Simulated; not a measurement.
# MgS (Fm-3m): Sb_Mg, q = +1

One charge state (+1) of a substitutional impurity in MgS (Fm-3m), run in a cell of 54 host atoms with 1 Mg taken out and 1 Sb put in.

Method: plane-wave PAW DFT, PBEsol; relaxation and single points of a defect supercell at fixed charge in a uniform background.

## (1) The structure

The cell holds 54 atoms: 26 Mg, 27 S and 1 Sb. Cell: a = 10.992 Å, b = 10.992 Å, c = 10.992 Å, α = 60.0°, β = 60.0°, γ = 60.0°. It derives from MgS (space group Fm-3m). Nearest the centre at fractional (0.667, 0.667, 0.333): Sb51 at 0.00 Å, S28 at 2.59 Å, S44 at 2.59 Å, S32 at 2.59 Å, S34 at 2.59 Å, S46 at 2.59 Å, S50 at 2.59 Å, Mg45 at 3.66 Å. The cell carries charge +1.

As a file:

```xyz
54
Lattice="0.0000 7.7729 7.7729 7.7729 0.0000 7.7729 7.7729 7.7729 0.0000" Properties=species:S:1:pos:R:3 pbc="T T T"
Mg    0.0000    0.0000    0.0000
S     2.5910    2.5910    2.5910
Mg    2.5910    2.5910    0.0000
S     5.1819    5.1819    2.5910
Mg    5.1819    5.1819    0.0000
S     7.7729    7.7729    2.5910
Mg    2.5910    0.0000    2.5910
S     5.1819    2.5910    5.1819
Mg    5.1819    2.5910    2.5910
S     7.7729    5.1819    5.1819
Mg    7.7729    5.1819    2.5910
S    10.3638    7.7729    5.1819
Mg    5.1819    0.0000    5.1819
S     7.7729    2.5910    7.7729
Mg    7.7729    2.5910    5.1819
S    10.3638    5.1819    7.7729
Mg   10.3638    5.1819    5.1819
S    12.9548    7.7729    7.7729
Mg    0.0000    2.5910    2.5910
S     2.5910    5.1819    5.1819
Mg    2.5910    5.1819    2.5910
S     5.1819    7.7729    5.1819
Mg    5.1819    7.7729    2.5910
S     7.7729   10.3638    5.1819
Mg    2.5910    2.5910    5.1819
S     5.1819    5.1819    7.7729
Mg    5.1819    5.1819    5.1819
S     7.7729    7.7729    7.7729
Mg    7.7729    7.7729    5.1819
S    10.3638   10.3638    7.7729
Mg    5.1819    2.5910    7.7729
S     7.7729    5.1819   10.3638
Mg    7.7729    5.1819    7.7729
S    10.3638    7.7729   10.3638
Mg   10.3638    7.7729    7.7729
S    12.9548   10.3638   10.3638
Mg    0.0000    5.1819    5.1819
S     2.5910    7.7729    7.7729
Mg    2.5910    7.7729    5.1819
S     5.1819   10.3638    7.7729
Mg    5.1819   10.3638    5.1819
S     7.7729   12.9548    7.7729
Mg    2.5910    5.1819    7.7729
S     5.1819    7.7729   10.3638
Mg    5.1819    7.7729    7.7729
S     7.7729   10.3638   10.3638
Mg    7.7729   10.3638    7.7729
S    10.3638   12.9548   10.3638
Mg    5.1819    5.1819   10.3638
S     7.7729    7.7729   12.9548
Sb    7.7729    7.7729   10.3638
S    10.3638   10.3638   12.9548
Mg   10.3638   10.3638   10.3638
S    12.9548   12.9548   12.9548
```

The host's dielectric constants go in as inputs: 5.53 for the electrons alone, 14.81 with the ions, from a response run on this crystal (DFPT, PBEsol) at that run's own cell.

The cell's shortest repeat is 11.0 Å.

## (2) Relaxation, PBEsol

Random displacements of about 0.05 Å break the site symmetry at the start, so that the relaxation can reach a distorted minimum if there is one. Forces are taken at one point at (¼, ¼, ¼). The cell holds 1 electron fewer than the neutral one, with a uniform background that keeps it neutral on the whole.

qp1.relax/input.yaml reads:

```yaml
crystal:
  lattice:
    - [0.0, 2.59095128, 2.59095128]
    - [2.59095128, 0.0, 2.59095128]
    - [2.59095128, 2.59095128, 0.0]
  atoms:
    - { symbol: Mg, position: [0.0, 0.0, 0.0] }
    - { symbol: S, position: [0.5, 0.5, 0.5] }
  supercell: [3, 3, 3]
  defects: [{ substitution: { at: 50, symbol: Sb } }]
total_charge: 1
basis:
  ecutwfc: 420
  xc_grid: 2
hamiltonian:
  xc: pbesol
kpoints:
  mp_grid: { grid: [1, 1, 1], shift: [0.25, 0.25, 0.25] }
scf:
  occupations: { method: fixed }
  max_iter: 80
output:
  forces: true
  charged_corrections: { epsilon: 5.53, static_epsilon: 14.81 }
relax:
  f_tol: 0.02
  max_steps: 80
  random_displacement: { amplitude: 0.05, seed: 8651 }
checkpoint:
  write: "../qp1.relax.run"
  compress: false
  write_wavefunctions: true
  write_every: 100000
```

Command:

```
> dft run input.yaml --threads 4 --pin off --max-ram 7536MiB --backend cpu --events-out ev --progress --plain --runs-dir out
```

Numbers of over 12 decimals in the logs are rounded to 6 here.

The log of the run:

```text
[... repeated set-up lines and file paths are left out, and long positions are rounded to six places ...]
Engine: dft, aarch64-unknown-linux-gnu
Pseudopotentials: kind: paw
Pseudopotential: Mg, paw, valence charge 10, recommended cutoff 420 eV (normal), Mg.paw
Pseudopotential: S, paw, valence charge 6, recommended cutoff 420 eV (normal), S.paw
Pseudopotential: Sb, paw, valence charge 15, recommended cutoff 420 eV (normal), Sb.paw
Functional definition: PBEsol
  exchange = pbesol_x
  correlation = pbesol_c
Crystal: 54 atoms, lattice volume = 939.229 Å³
Basis set: ecut = 420 eV, 18197 PW (Γ), exchange–correlation on 150×150×150 points (8 copies of the dense FFT grid, shifted against one another)
Bands: 272, of which v1, the nominal top of the filled ones, is band 218 counted from 1 (217 counted from 0)
Symmetry: 1 space group operations
k-points: 1
Non-local potential: Mg, projectors of the file, l = 0: 3, l = 1: 2, l = 2: 1
Non-local potential: S, projectors of the file, l = 0: 2, l = 1: 2, l = 2: 2
Non-local potential: Sb, projectors of the file, l = 0: 2, l = 1: 2, l = 2: 2, l = 3: 2
PAW form: soft (Blöchl's): semilocal exchange-correlation on the pseudo side does not see the compensation charge
PAW frozen core: Mg, regenerated for the run's functional, and the local potential with it (the file was generated under x = pbe(κ = 0.804, μ = 0.219515), c = pbe(β = 0.066725))
PAW frozen core: S, regenerated for the run's functional, and the local potential with it (the file was generated under x = pbe(κ = 0.804, μ = 0.219515), c = pbe(β = 0.066725))
PAW frozen core: Sb, regenerated for the run's functional, and the local potential with it (the file was generated under x = pbe(κ = 0.804, μ = 0.219515), c = pbe(β = 0.066725))
PAW one-centre angular grid: Mg, 110 points (default); XC on 64 Gauss nodes
PAW one-centre angular grid: S, 110 points (default); XC on 64 Gauss nodes
PAW one-centre angular grid: Sb, 590 points (default); XC on 64 Gauss nodes
Initial density: superposition of atomic densities (neutral atoms scaled as one to the charged cell's electrons: chi_scale 0, normalization atom), corrected by the library's trained network
Initial wavefunctions: pseudopotential atomic-orbital guess
Functional: x = pbesol(κ = 0.804, μ = 0.123457), c = pbesol(β = 0.046)
SCF iter   1: F=—  HF=-80095.098291 eV  |F-HF|=—  |Δ(HF+E_count)|=         —  Δρ=4.38e-3  dr2=2.22e-1  ethr=1.77e-3  ⟨swp⟩=5.0  Hψ=922  notcnv=0  defer=51
preconditioner: auto → Resta (q_TF=auto, 2.401 Å⁻¹)  ε∞=3.9  [insulator: Δε(μ)=2.774 eV  Ē_g=10.432 eV  n_scr=228 (ndim 8)  ℏωp=17.9 eV  f_vac=0.000  ε∞_Penn≈3.9]
SCF iter   2: F=—  HF=-80095.038099 eV  |F-HF|=—  |Δ(HF+E_count)|=   6.02e-2  Δρ=2.20e-3  dr2=5.52e-2  ethr=5.09e-5  ⟨swp⟩=4.0  Hψ=334  notcnv=0  defer=52
SCF iter   3: F=—  HF=-80095.018254 eV  |F-HF|=—  |Δ(HF+E_count)|=   1.98e-2  Δρ=4.01e-4  dr2=2.51e-3  ethr=1.27e-5  ⟨swp⟩=3.0  Hψ=310  notcnv=0  defer=52
SCF iter   4: F=—  HF=-80095.017048 eV  |F-HF|=—  |Δ(HF+E_count)|=   1.21e-3  Δρ=1.12e-4  dr2=1.30e-4  ethr=5.76e-7  ⟨swp⟩=2.0  Hψ=388  notcnv=0  defer=52
SCF iter   5: F=—  HF=-80095.017037 eV  |F-HF|=—  |Δ(HF+E_count)|=   1.11e-5  Δρ=2.93e-5  dr2=1.07e-5  ethr=2.98e-8  ⟨swp⟩=2.0  Hψ=338  notcnv=0  defer=52
SCF iter   6: F=-80095.017035 eV  HF=-80095.017035 eV  |F-HF|=1.40e-7  |Δ(HF+E_count)|=   1.51e-6  Δρ=6.66e-6  dr2=4.34e-7  ethr=2.29e-9  ⟨swp⟩=4.0  Hψ=826  notcnv=0
SCF 1 converged in 6 iterations: F = -80095.017035 eV  dr2 = 4.34e-7
  greatest PAW one-centre occupation: 1.000 electrons in one spin orbital (limit 2), on the Mg atom at site 12 (counted from 0), in its partial waves of l = 0
relax step   1: F+E_penalty+E_count = -80095.01703505 eV  Δ(F+E_penalty+E_count) = +0.000e0 eV  max|allowed force component| = 9.269e-1 eV/Å  Δτ_max = 0.0000 Å  (6 SCF iters, dr2 threshold 1.00e-5 eV, accepted)
[... the SCF cycles and remarks between the steps are left out from here to the last step ...]
relax step   2: F+E_penalty+E_count = -80095.42301877 eV  Δ(F+E_penalty+E_count) = -4.060e-1 eV  max|allowed force component| = 3.795e-1 eV/Å  Δτ_max = 0.1455 Å  (5 SCF iters, dr2 threshold 5.37e-5 eV, accepted)
relax step   3: F+E_penalty+E_count = -80095.58003963 eV  Δ(F+E_penalty+E_count) = -1.570e-1 eV  max|allowed force component| = 3.272e-2 eV/Å  Δτ_max = 0.0529 Å  (5 SCF iters, dr2 threshold 9.00e-6 eV, accepted)
relax step   4: F+E_penalty+E_count = -80095.57018119 eV  Δ(F+E_penalty+E_count) = +9.858e-3 eV  max|allowed force component| = 8.987e-2 eV/Å  Δτ_max = 0.0375 Å  (6 SCF iters, rejected (line search))
SCF iter   1: F=—  HF=-80095.582304 eV  |F-HF|=—  |Δ(HF+E_count)|=         —  Δρ=8.17e-4  dr2=4.36e-3  ethr=1.02e-5  ⟨swp⟩=6.0  Hψ=570  notcnv=0  defer=51
SCF iter   2: F=—  HF=-80095.581918 eV  |F-HF|=—  |Δ(HF+E_count)|=   3.85e-4  Δρ=4.57e-4  dr2=1.32e-3  ethr=1.00e-6  ⟨swp⟩=1.0  Hψ=291  notcnv=0  defer=51
SCF iter   3: F=—  HF=-80095.581838 eV  |F-HF|=—  |Δ(HF+E_count)|=   8.04e-5  Δρ=4.58e-5  dr2=2.22e-5  ethr=3.03e-7  ⟨swp⟩=2.0  Hψ=439  notcnv=0  defer=51
SCF iter   4: F=—  HF=-80095.581704 eV  |F-HF|=—  |Δ(HF+E_count)|=   1.34e-4  Δρ=1.27e-5  dr2=2.21e-6  ethr=5.09e-9  ⟨swp⟩=2.0  Hψ=338  notcnv=0  defer=48
SCF iter   5: F=—  HF=-80095.581704 eV  |F-HF|=—  |Δ(HF+E_count)|=   1.99e-7  Δρ=3.05e-6  dr2=1.77e-7  ethr=5.07e-10  ⟨swp⟩=2.0  Hψ=416  notcnv=0  defer=48
SCF iter   6: F=-80095.581704 eV  HF=-80095.581704 eV  |F-HF|=9.56e-9  |Δ(HF+E_count)|=   2.52e-8  Δρ=1.01e-6  dr2=1.55e-8  ethr=2.29e-11  ⟨swp⟩=4.0  Hψ=825  notcnv=0
SCF 5 converged in 6 iterations: F = -80095.581704 eV  dr2 = 1.55e-8
relax step   5: F+E_penalty+E_count = -80095.58170386 eV  Δ(F+E_penalty+E_count) = -1.664e-3 eV  max|allowed force component| = 5.151e-3 eV/Å  Δτ_max = 0.0110 Å  (6 SCF iters, accepted)
NSCF: frozen V_eff on 1 k-points
the band table was solved once a step of the walk had ended and its energy, with any forces and stress, was formed, with the checks that follow a solve (1169 applications of the Hamiltonian). They found nothing against the state; [...]
SCF converged after 6 iterations
Free energy (F): -80095.581704 eV
Harris-Foulkes:  -80095.581704 eV  (|F-HF|=9.56e-9)
Internal energy: -80095.581704 eV  (E = F + TS)
E sigma→0 (E₀):  -80095.581704 eV
Fermi energy:    6.778118 eV
--- Per-component energies (eV) ---
  E_band       = -8645.333943
  E_kinetic    = 5135.903413
  E_local      = -44684.978872  (includes V_loc(G=0)·N_el)
  E_nonlocal   = 3619.704376
  E_hartree    = 16046.876490
  E_xc         = -3518.258380
  E_vxc        = -3475.606901  (∫ρ·V_xc dr)
  E_paw        = -27589.880183  (= ΣΔE_a)
  E_vpaw       = -1334.108107  (= ΣTr[D̂ρ^β])
  E_aug_tail   = -0.000059  (compensation charges beyond the density's cutoff)
  E_ewald      = -29108.483397
  E_core_change = 3.534907  (= ΣΔE_core)
  E_smearing   = -0.000000  (= −TS)
  E_closure    = -0.000000  (closes the sum)
  E_deformation_potential = 13.878975  (in the stress; not in F)
  Σ components = -80095.581704   (vs F -80095.581704, Δ=0.00e0)
--- Forces (eV/Å), atoms counted from 1 ---
  atom   1  Mg    -0.00035063    -0.00092791     0.00101106
  atom   2  S      0.00037369    -0.00003549    -0.00072007
  [... 25 atoms left out ...]
  atom  28  S      0.00121993     0.00140407     0.00068468
  [... 3 atoms left out ...]
  atom  32  S      0.00076882     0.00272680     0.00070036
  atom  33  Mg    -0.00024169    -0.00106896    -0.00088355
  atom  34  S     -0.00295423     0.00030787    -0.00048589
  [... 9 atoms left out ...]
  atom  44  S      0.00041689    -0.00061631    -0.00168696
  atom  45  Mg    -0.00100862    -0.00025023     0.00004172
  atom  46  S     -0.00233138    -0.00121488     0.00072590
  atom  47  Mg     0.00037749    -0.00165812     0.00088713
  [... 2 atoms left out ...]
  atom  50  S      0.00200735    -0.00022455    -0.00270613
  atom  51  Sb    -0.00022854     0.00005468     0.00067978
  [... 3 atoms left out ...]
  max |Σ_I F_I| component: 4.01e-5 eV/Å
--- Charged-cell corrections in eV (Makov–Payne, q = +1.000 e, ε = 14.810) ---
  F (periodic)     = -80095.581704  (uncorrected; the corrections below are reported, never added to it)
  E_corr1          = +0.143378  (monopole, q²α_M/2εL)
  F Makov-Payne    = -80095.438326  (F + E_corr1; no measured alignment; for a localised charge, not one spread in a band: unchecked)
  no potential alignment in this run, which stands beside a crystal: run the host's input off dft write-host-input, and read the two finished runs by dft place-levels (neither reads a slab, a wire or a sheet, whose cell leaves a vacuum)
--- Band table (eV) ---
  k-point 0: bands = ["-67.6064", "-67.6061", "-67.6060", "-67.6060", [... 264 left out ...] "13.9893", "14.0497", "14.0700", "14.1573"]
--- Relaxed structure (5 steps of the walk, 4 accepted, 0 SCFs on fresh bases) ---
  F+E_penalty+E_count = -80095.58170386 eV   max|allowed force component| = 5.151e-3 eV/Å
  atoms:
    - { symbol: Mg, position: [0.002588, 0.003312, -0.003131] }
    - { symbol: S, position: [0.166164, 0.166861, 0.164725] }
    [... 25 atoms left out ...]
    - { symbol: S, position: [0.496272, 0.497002, 0.504054] }
    [... 3 atoms left out ...]
    - { symbol: S, position: [0.496239, 0.838305, 0.162760] }
    - { symbol: Mg, position: [0.328778, 0.667433, 0.333244] }
    - { symbol: S, position: [0.495213, 0.837318, 0.503071] }
    [... 9 atoms left out ...]
    - { symbol: S, position: [0.837592, 0.497025, 0.162774] }
    - { symbol: Mg, position: [0.666678, 0.329495, 0.333240] }
    - { symbol: S, position: [0.836489, 0.495999, 0.503115] }
    - { symbol: Mg, position: [0.666427, 0.329048, 0.670994] }
    [... 2 atoms left out ...]
    - { symbol: S, position: [0.836577, 0.837281, 0.161703] }
    - { symbol: Sb, position: [0.666398, 0.667139, 0.332929] }
    [... 3 atoms left out ...]
```

Wall time 56 s (4 threads of Arm Neoverse V1, shared host); peak memory 1.7 GiB.

Step by step:

```
step  energy less that of the first step (eV)  largest force component (eV/Å)
   1                                   0.0000                          0.9269
   2                                  -0.4060                          0.3795
   3                                  -0.5630                          0.0327
   4                                  -0.5531                          0.0899
   5                                  -0.5647                          0.0052
```

Relaxation step 4 was tried and not accepted.

The atoms that moved most (Å, from the sites as typed, ahead of the random displacement, the mean shift of all atoms taken out):

```
atom      dx      dy      dz  length
 S50  -0.008  -0.008   0.054   0.056
 S32   0.008  -0.054   0.008   0.055
 S34   0.054  -0.008  -0.008   0.055
 S44  -0.054   0.008   0.008   0.055
 S46  -0.007   0.054  -0.008   0.055
 S28   0.008   0.008  -0.054   0.055
 Mg9  -0.037   0.037   0.000   0.052
Mg47   0.000   0.037  -0.037   0.052
```

The largest force component ends at 0.0052 eV/Å, within the tolerance of 0.02 eV/Å. The energy fell by 0.56 eV, counted from the randomly displaced start.

Neighbours of Sb51 at the end:

```
atom  distance (Å)
 S28         2.645
 S44         2.645
 S46         2.645
 S34         2.645
 S50         2.645
 S32         2.645
Mg33         3.708
Mg53         3.708
Mg49         3.708
Mg15         3.708
Mg45         3.708
Mg39         3.708
Mg13         3.716
Mg21         3.716
Mg37         3.716
Mg35         3.716
```

(Continued in part 2 of 2.)

[Logs are printed without paths, hosts, clocks, repeated set-up lines and the standing remarks that a program may print on its own settings, such as how far it seeks lower states.]

[Hosts, paths, dates, database ids (printed as entryN), source tags and the programs' standing remarks are cut or masked in the printed files.]

[A defect's name tells the site on which it was built; relaxed atoms can leave that site.]

[For some hosts the program warned that the k-mesh of the response run may be too coarse for force constants and the static dielectric constant; such warnings are not shown here.]
